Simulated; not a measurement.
# H_i (6-fold void) (0) in a 96-atom cell of MgH2 (Pbcn)

One charge state (0) of a self-interstitial in MgH2 (Pbcn), run in a cell of 96 host atoms with 1 H put in.

Method: plane-wave PAW DFT, PBEsol; relaxation and single points of a defect supercell.

## (1) The starting structure

The cell holds 97 atoms: 32 Mg and 65 H. Cell: a = 8.952 Å, b = 10.787 Å, c = 9.789 Å, α = 90.0°, β = 90.0°, γ = 90.0°. It derives from MgH2 (space group Pbcn). Nearest the centre at fractional (0.255, 0.313, 0.118): H97 at 0.00 Å, H10 at 1.93 Å, H11 at 1.93 Å, H19 at 1.93 Å, H8 at 1.96 Å, H5 at 1.97 Å, H6 at 2.10 Å, Mg50 at 2.21 Å.

The host's dielectric constants go in as inputs: (4.23, 4.33, 4.34) for the electrons alone, (11.82, 11.40, 11.83) with the ions, from a response run on this crystal (DFPT, PBEsol) at that run's own cell.

The cell's shortest repeat is 9.0 Å.

The run is spin-polarised, with the moment locked to 1 μB.

## (2) Relaxation, PBEsol

Each atom starts 0.05 Å or so off its site in a random direction. Forces are taken at one point at (¼, ¼, ¼). The electron count is odd, so at least one spin is unpaired; this run locks the moment at 1 μB.

File q0_M1.relax/input.yaml:

```yaml
crystal:
  lattice:
    - [4.47603151, 0.0, 0.0]
    - [0.0, 5.39366888, 0.0]
    - [0.0, 0.0, 4.89464524]
  atoms:
    - { symbol: Mg, position: [0.5, 0.83046813, 0.75] }
    - { symbol: Mg, position: [0.0, 0.66953187, 0.25] }
    - { symbol: Mg, position: [0.5, 0.16953187, 0.25] }
    - { symbol: Mg, position: [0.0, 0.33046813, 0.75] }
    - { symbol: H, position: [0.72999586, 0.8939272, 0.42110026] }
    - { symbol: H, position: [0.22999586, 0.6060728, 0.57889974] }
    - { symbol: H, position: [0.77000414, 0.6060728, 0.92110026] }
    - { symbol: H, position: [0.27000414, 0.8939272, 0.07889974] }
    - { symbol: H, position: [0.72999586, 0.1060728, 0.92110026] }
    - { symbol: H, position: [0.22999586, 0.3939272, 0.07889974] }
    - { symbol: H, position: [0.77000414, 0.3939272, 0.42110026] }
    - { symbol: H, position: [0.27000414, 0.1060728, 0.57889974] }
  supercell: [2, 2, 2]
  defects:
    - { interstitial: { symbol: H, position: [0.255245, 0.312517, 0.117959] } }
basis:
  ecutwfc: 420
  xc_grid: 2
hamiltonian:
  xc: pbesol
kpoints:
  mp_grid: { grid: [1, 1, 1], shift: [0.25, 0.25, 0.25] }
magnetization:
  spin_polarized: true
  initial_magnetization: 1
  spin_locking: { lock_magnetization: hard }
scf:
  occupations: { method: fixed }
  max_iter: 60
output:
  forces: true
  charged_corrections: { epsilon: [4.23, 4.33, 4.34], static_epsilon: [11.82, 11.4, 11.83] }
relax:
  f_tol: 0.02
  max_steps: 80
  random_displacement: { amplitude: 0.05, seed: 8054 }
checkpoint:
  write: "../q0_M1.relax.run"
  compress: false
  write_wavefunctions: true
  write_every: 100000
```

On the command line:

```bash
> dft run input.yaml --threads 4 --pin off --max-ram 7536MiB --backend cpu --events-out ev --progress --plain --runs-dir out
```

Numbers of over 12 decimals in the logs are rounded to 6 here.

What it wrote:

```text
[... repeated set-up lines and file paths are left out, and long positions are rounded to six places ...]
Engine: dft, aarch64-unknown-linux-gnu
Pseudopotentials: kind: paw
Pseudopotential: Mg, paw, valence charge 10, recommended cutoff 420 eV (normal), Mg.paw
Pseudopotential: H, paw, valence charge 1, recommended cutoff 420 eV (normal), H.paw
Functional definition: PBEsol
  exchange = pbesol_x
  correlation = pbesol_c
Crystal: 97 atoms, lattice volume = 945.341 Å³
Basis set: ecut = 420 eV, 18469 PW (Γ), exchange–correlation on 120×150×144 points (8 copies of the dense FFT grid, shifted against one another)
Bands: 290, of which v1, the nominal top of the filled ones, is band 193 counted from 1 (192 counted from 0)
Symmetry: 1 space group operations
k-points: 1
Non-local potential: Mg, projectors of the file, l = 0: 3, l = 1: 2, l = 2: 1
Non-local potential: H, projectors of the file, l = 0: 2, l = 1: 1
PAW form: soft (Blöchl's): semilocal exchange-correlation on the pseudo side does not see the compensation charge
PAW frozen core: Mg, regenerated for the run's functional, and the local potential with it (the file was generated under x = pbe(κ = 0.804, μ = 0.219515), c = pbe(β = 0.066725))
PAW one-centre angular grid: Mg, 110 points (default); XC on 64 Gauss nodes
PAW one-centre angular grid: H, 110 points (default); XC on 64 Gauss nodes
Initial density: superposition of atomic densities (chi_scale 0.1, normalization cell, long waves kept (reshape's long-wave potential 0.02 eV rms))
Starting moments: Σ|m| = 1 μB on 97 of 97 sites
Initial wavefunctions: pseudopotential atomic-orbital guess
Functional: x = pbesol(κ = 0.804, μ = 0.123457), c = pbesol(β = 0.046)
SCF iter   1: F=—  HF=-62237.141663 eV  |F-HF|=—  |Δ(HF+E_count)|=         —  Δρ=4.01e-2 (↑4.01e-2 ↓3.95e-2)  dr2=5.29e1  dr2_m=1.88e-1  M=1.000 μB ∫|m|=1.035 μB  β_m=0.30  ethr=3.10e-3  ⟨swp⟩=5.0  Hψ=1890  notcnv=0  defer=188
preconditioner: auto → Resta (q_TF=auto, 2.349 Å⁻¹)  ε∞=2.4  [insulator: Δε(μ)=2.301 eV  Ē_g=11.414 eV  n_scr=208 (ndim 8)  ℏωp=13.7 eV  f_vac=0.000  ε∞_Penn≈2.4]
spin=Collinear: Resta preconditioning applied to the charge; magnetization (m = ρ↑ − ρ↓) channel mixes plain (no charge-response kernel on spin).
SCF iter   2: F=—  HF=-62226.642876 eV  |F-HF|=—  |Δ(HF+E_count)|=    1.05e1  Δρ=2.69e-2 (↑2.69e-2 ↓2.65e-2)  dr2=2.50e1  dr2_m=1.03e-1  M=1.000 μB ∫|m|=1.030 μB  β_m=0.62  ethr=3.10e-3  ⟨swp⟩=2.0  Hψ=609  notcnv=0  defer=182
SCF iter   3: F=—  HF=-62217.564136 eV  |F-HF|=—  |Δ(HF+E_count)|=    9.08e0  Δρ=2.60e-3 (↑2.60e-3 ↓2.55e-3)  dr2=1.15e-1  dr2_m=2.07e-3  M=1.000 μB ∫|m|=1.051 μB  β_m=0.69  ethr=3.10e-3  ⟨swp⟩=2.5  Hψ=545  notcnv=0  defer=181
SCF iter   4: F=—  HF=-62217.617361 eV  |F-HF|=—  |Δ(HF+E_count)|=   5.32e-2  Δρ=8.79e-4 (↑8.79e-4 ↓8.58e-4)  dr2=1.18e-2  dr2_m=3.32e-4  M=1.000 μB ∫|m|=1.057 μB  β_m=0.80  ethr=3.00e-5  ⟨swp⟩=3.5  Hψ=828  notcnv=0  defer=191
SCF iter   5: F=—  HF=-62217.626827 eV  |F-HF|=—  |Δ(HF+E_count)|=   9.47e-3  Δρ=7.53e-5 (↑6.62e-5 ↓7.53e-5)  dr2=1.18e-4  dr2_m=8.38e-6  M=1.000 μB ∫|m|=1.060 μB  β_m=0.90  ethr=3.05e-6  ⟨swp⟩=2.5  Hψ=534  notcnv=0  defer=191
SCF iter   6: F=—  HF=-62217.626773 eV  |F-HF|=—  |Δ(HF+E_count)|=   5.37e-5  Δρ=1.86e-5 (↑1.86e-5 ↓1.43e-5)  dr2=1.07e-5  dr2_m=6.21e-7  M=1.000 μB ∫|m|=1.060 μB  β_m=0.95  ethr=3.07e-8  ⟨swp⟩=2.5  Hψ=530  notcnv=0  defer=190
SCF iter   7: F=-62217.626778 eV  HF=-62217.626778 eV  |F-HF|=4.99e-7  |Δ(HF+E_count)|=   5.08e-6  Δρ=4.14e-6 (↑3.67e-6 ↓4.14e-6)  dr2=1.17e-6  dr2_m=2.36e-8  M=1.000 μB ∫|m|=1.060 μB  ethr=2.60e-9  ⟨swp⟩=4.0  Hψ=1324  notcnv=0
SCF 1 converged in 7 iterations: F = -62217.626778 eV  dr2 = 1.17e-6
  greatest PAW one-centre occupation: 1.000 electrons in one spin orbital (limit 2), on the Mg atom at site 63 (counted from 0), in its partial waves of l = 0
relax step   1: F+E_penalty+E_count = -62217.62677793 eV  Δ(F+E_penalty+E_count) = +0.000e0 eV  max|allowed force component| = 6.298e-1 eV/Å  Δτ_max = 0.0000 Å  (7 SCF iters, dr2 threshold 1.00e-5 eV, accepted)
[... the SCF cycles and remarks between the steps are left out from here to the last step ...]
relax step   2: F+E_penalty+E_count = -62218.01669867 eV  Δ(F+E_penalty+E_count) = -3.899e-1 eV  max|allowed force component| = 2.792e-1 eV/Å  Δτ_max = 0.1678 Å  (5 SCF iters, dr2 threshold 2.48e-5 eV, accepted)
relax step   3: F+E_penalty+E_count = -62218.25416847 eV  Δ(F+E_penalty+E_count) = -2.375e-1 eV  max|allowed force component| = 9.073e-2 eV/Å  Δτ_max = 0.2000 Å  (6 SCF iters, dr2 threshold 4.87e-6 eV, accepted)
relax step   4: F+E_penalty+E_count = -62218.26659064 eV  Δ(F+E_penalty+E_count) = -1.242e-2 eV  max|allowed force component| = 2.297e-2 eV/Å  Δτ_max = 0.0998 Å  (6 SCF iters, dr2 threshold 8.69e-7 eV, accepted)
SCF iter   1: F=—  HF=-62218.264361 eV  |F-HF|=—  |Δ(HF+E_count)|=         —  Δρ=5.64e-4 (↑5.64e-4 ↓3.85e-4)  dr2=2.20e-3  dr2_m=1.50e-3  M=1.000 μB ∫|m|=1.062 μB  β_m=0.30  ethr=7.07e-6  ⟨swp⟩=5.0  Hψ=900  notcnv=0  defer=191
SCF iter   2: F=—  HF=-62218.265845 eV  |F-HF|=—  |Δ(HF+E_count)|=   1.48e-3  Δρ=4.17e-4 (↑4.17e-4 ↓2.76e-4)  dr2=1.06e-3  dr2_m=8.14e-4  M=1.000 μB ∫|m|=1.062 μB  β_m=0.65  ethr=5.72e-7  ⟨swp⟩=2.0  Hψ=662  notcnv=0  defer=191
SCF iter   3: F=—  HF=-62218.267628 eV  |F-HF|=—  |Δ(HF+E_count)|=   1.78e-3  Δρ=3.57e-5 (↑3.57e-5 ↓1.67e-5)  dr2=1.30e-5  dr2_m=4.24e-6  M=1.000 μB ∫|m|=1.062 μB  β_m=0.76  ethr=2.75e-7  ⟨swp⟩=2.5  Hψ=529  notcnv=0  defer=185
SCF iter   4: F=—  HF=-62218.267499 eV  |F-HF|=—  |Δ(HF+E_count)|=   1.29e-4  Δρ=5.71e-6 (↑5.71e-6 ↓4.79e-6)  dr2=5.10e-7  dr2_m=1.12e-7  M=1.000 μB ∫|m|=1.062 μB  β_m=0.88  ethr=3.37e-9  ⟨swp⟩=2.0  Hψ=541  notcnv=0  defer=183
iter 5 did not close the SCF: its close was put off for a magnetic moment that had not settled (scf_convergence_deferred on its scf_iter line)
SCF iter   5: F=-62218.267499 eV  HF=-62218.267499 eV  |F-HF|=6.40e-9  |Δ(HF+E_count)|=   3.53e-7  Δρ=1.23e-6 (↑1.23e-6 ↓7.69e-7)  dr2=2.14e-8  dr2_m=4.33e-9  M=1.000 μB ∫|m|=1.062 μB  β_m=0.94  ethr=2.60e-11  ⟨swp⟩=4.0  Hψ=1474  notcnv=0
SCF iter   6: F=-62218.267499 eV  HF=-62218.267499 eV  |F-HF|=1.53e-10  |Δ(HF+E_count)|=   1.20e-8  Δρ=1.92e-7 (↑1.83e-7 ↓1.92e-7)  dr2=1.25e-9  dr2_m=1.15e-10  M=1.000 μB ∫|m|=1.062 μB  ethr=5.56e-12  ⟨swp⟩=2.0  Hψ=1307  notcnv=0
SCF 5 converged in 6 iterations: F = -62218.267499 eV  dr2 = 1.25e-9
relax step   5: F+E_penalty+E_count = -62218.26749934 eV  Δ(F+E_penalty+E_count) = -9.087e-4 eV  max|allowed force component| = 1.330e-2 eV/Å  Δτ_max = 0.0425 Å  (6 SCF iters, accepted)
NSCF: frozen V_eff on 1 k-points
the band table was solved once a step of the walk had ended and its energy, with any forces and stress, was formed, with the checks that follow a solve (2678 applications of the Hamiltonian). They found nothing against the state; [...]
SCF converged after 6 iterations
Stability checked in part: among states of this total moment the steps that led to this state did not find it unstable. No probe was made; neither looks for a lower state of another moment (fixed_total_moment; see scf.lower_state_search)
Magnetization: 1.0000 μB (193.0000 up, 192.0000 down)
Absolute magnetization: 1.0619 μB (∫|ρ↑−ρ↓|, with the PAW one-centre terms)
Spin contamination: 0.0032 ħ² per cell (⟨S²⟩ above its minimum at these occupations)
Per-site moments (μB) at R_I (Å): [(0.000607204, 0.784212), (0.000217593, 0.787404), (0.000168347, 0.789948), [... 94 left out ...]
Free energy (F): -62218.267499 eV
Harris-Foulkes:  -62218.267499 eV  (|F-HF|=1.53e-10)
Internal energy: -62218.267499 eV  (E = F + TS)
E sigma→0 (E₀):  -62218.267499 eV
Fermi energy:    3.462970 (↑ 3.462970, ↓ 2.099580) eV
--- Per-component energies (eV) ---
  E_band       = -11863.711501
  E_kinetic    = 3324.763897
  E_local      = -54478.413386  (includes V_loc(G=0)·N_el)
  E_nonlocal   = 3155.975963
  E_hartree    = 19486.535511
  E_xc         = -1505.056581
  E_vxc        = -1956.305889  (∫ρ·V_xc dr)
  E_paw        = -9023.049655  (= ΣΔE_a)
  E_vpaw       = -882.722823  (= ΣTr[D̂ρ^β])
  E_aug_tail   = -0.080271  (compensation charges beyond the density's cutoff)
  E_ewald      = -23180.826570
  E_core_change = 1.883593  (= ΣΔE_core)
  E_smearing   = -0.000000  (= −TS)
  E_closure    = -0.000000  (closes the sum)
  Σ components = -62218.267499   (vs F -62218.267499, Δ=0.00e0)
--- Forces (eV/Å), atoms counted from 1 ---
  atom   1  Mg    -0.00071546     0.00204176     0.00282272
  atom   2  Mg    -0.00880595     0.00826668     0.00287989
  atom   3  Mg     0.00369530    -0.01330112     0.00216506
  [... 1 atom left out ...]
  atom   5  H     -0.00156631    -0.00395724    -0.00230948
  atom   6  H      0.00118294    -0.00190828    -0.00168726
  [... 1 atom left out ...]
  atom   8  H     -0.00002073    -0.00328147    -0.00017595
  [... 1 atom left out ...]
  atom  10  H      0.00699212     0.00556175     0.00074860
  atom  11  H     -0.00471335    -0.00084094    -0.00131806
  [... 7 atoms left out ...]
  atom  19  H     -0.00346246    -0.00262831     0.00007960
  [... 30 atoms left out ...]
  atom  50  Mg     0.00732886     0.00543931     0.00208951
  [... 46 atoms left out ...]
  atom  97  H     -0.00070628    -0.00036746    -0.00057640
  max |Σ_I F_I| component: 1.35e-5 eV/Å
--- Band table (eV) ---
  k-point 0 ↑: bands = ["-71.1174", "-71.1130", "-71.1036", "-71.0985", [... 282 left out ...] "13.3494", "13.3975", "13.4716", "13.4987"]
  k-point 0 ↓: bands = ["-71.1180", "-71.1138", "-71.1042", "-71.0980", [... 282 left out ...] "13.3748", "13.4209", "13.4896", "13.5240"]
--- Relaxed structure (5 steps of the walk, 5 accepted, 0 SCFs on fresh bases) ---
  F+E_penalty+E_count = -62218.26749934 eV   max|allowed force component| = 1.330e-2 eV/Å
  atoms:
    - { symbol: Mg, position: [0.250809, 0.415487, 0.375883] }
    - { symbol: Mg, position: [0.002191, 0.335205, 0.125200] }
    - { symbol: Mg, position: [0.250641, 0.085734, 0.125981] }
    [... 1 atom left out ...]
    - { symbol: H, position: [0.368739, 0.451406, 0.213979] }
    - { symbol: H, position: [0.110931, 0.305378, 0.294453] }
    [... 1 atom left out ...]
    - { symbol: H, position: [0.129303, 0.453033, 0.036159] }
    [... 1 atom left out ...]
    - { symbol: H, position: [0.107914, 0.191860, 0.036813] }
    - { symbol: H, position: [0.391528, 0.192499, 0.214458] }
    [... 7 atoms left out ...]
    - { symbol: H, position: [0.392811, 0.306811, 0.953039] }
    [... 30 atoms left out ...]
    - { symbol: Mg, position: [0.497136, 0.334500, 0.125676] }
    [... 46 atoms left out ...]
    - { symbol: H, position: [0.249100, 0.288502, 0.111043] }
```

The job ended after 2.1 min (4 threads of Arm Neoverse V1, shared host; peak memory 2.9 GiB; 7.8 min of CPU time).

The steps of the relaxation:

```
step  energy less that of the first step (eV)  largest force component (eV/Å)
   1                                   0.0000                          0.6298
   2                                  -0.3899                          0.2792
   3                                  -0.6274                          0.0907
   4                                  -0.6398                          0.0230
   5                                  -0.6407                          0.0133
```

The atoms that moved most (Å, from the sites as typed, ahead of the random displacement, the mean shift of all atoms taken out):

```
atom      dx      dy      dz  length
 H97  -0.055  -0.259  -0.071   0.274
 H19   0.070   0.041  -0.076   0.111
  H8  -0.051   0.065  -0.035   0.090
 H10  -0.064  -0.055  -0.029   0.089
 H11   0.058  -0.048   0.035   0.083
  H5   0.033   0.048   0.031   0.066
  H6  -0.037   0.025   0.046   0.064
Mg16  -0.038  -0.020  -0.032   0.054
```

The largest force component ends at 0.0133 eV/Å, within the tolerance of 0.02 eV/Å. The energy fell by 0.64 eV, counted from the randomly displaced start.

Neighbours of H97 at the end:

```
atom  distance (Å)
 H10         1.792
 H11         1.930
 H19         2.022
  H6         2.188
 Mg3         2.192
  H8         2.199
 Mg2         2.271
Mg50         2.280
  H5         2.291
```

[end of part 1 of 2]

[Logs are printed without paths, hosts, clocks, repeated set-up lines and the standing remarks that a program may print on its own settings, such as how far it seeks lower states.]

[Hosts, paths, dates, database ids (printed as entryN), source tags and the programs' standing remarks are cut or masked in the printed files.]

[A defect's name tells the site on which it was built; relaxed atoms can leave that site.]

[For some hosts the program warned that the k-mesh of the response run may be too coarse for force constants and the static dielectric constant; such warnings are not shown here.]
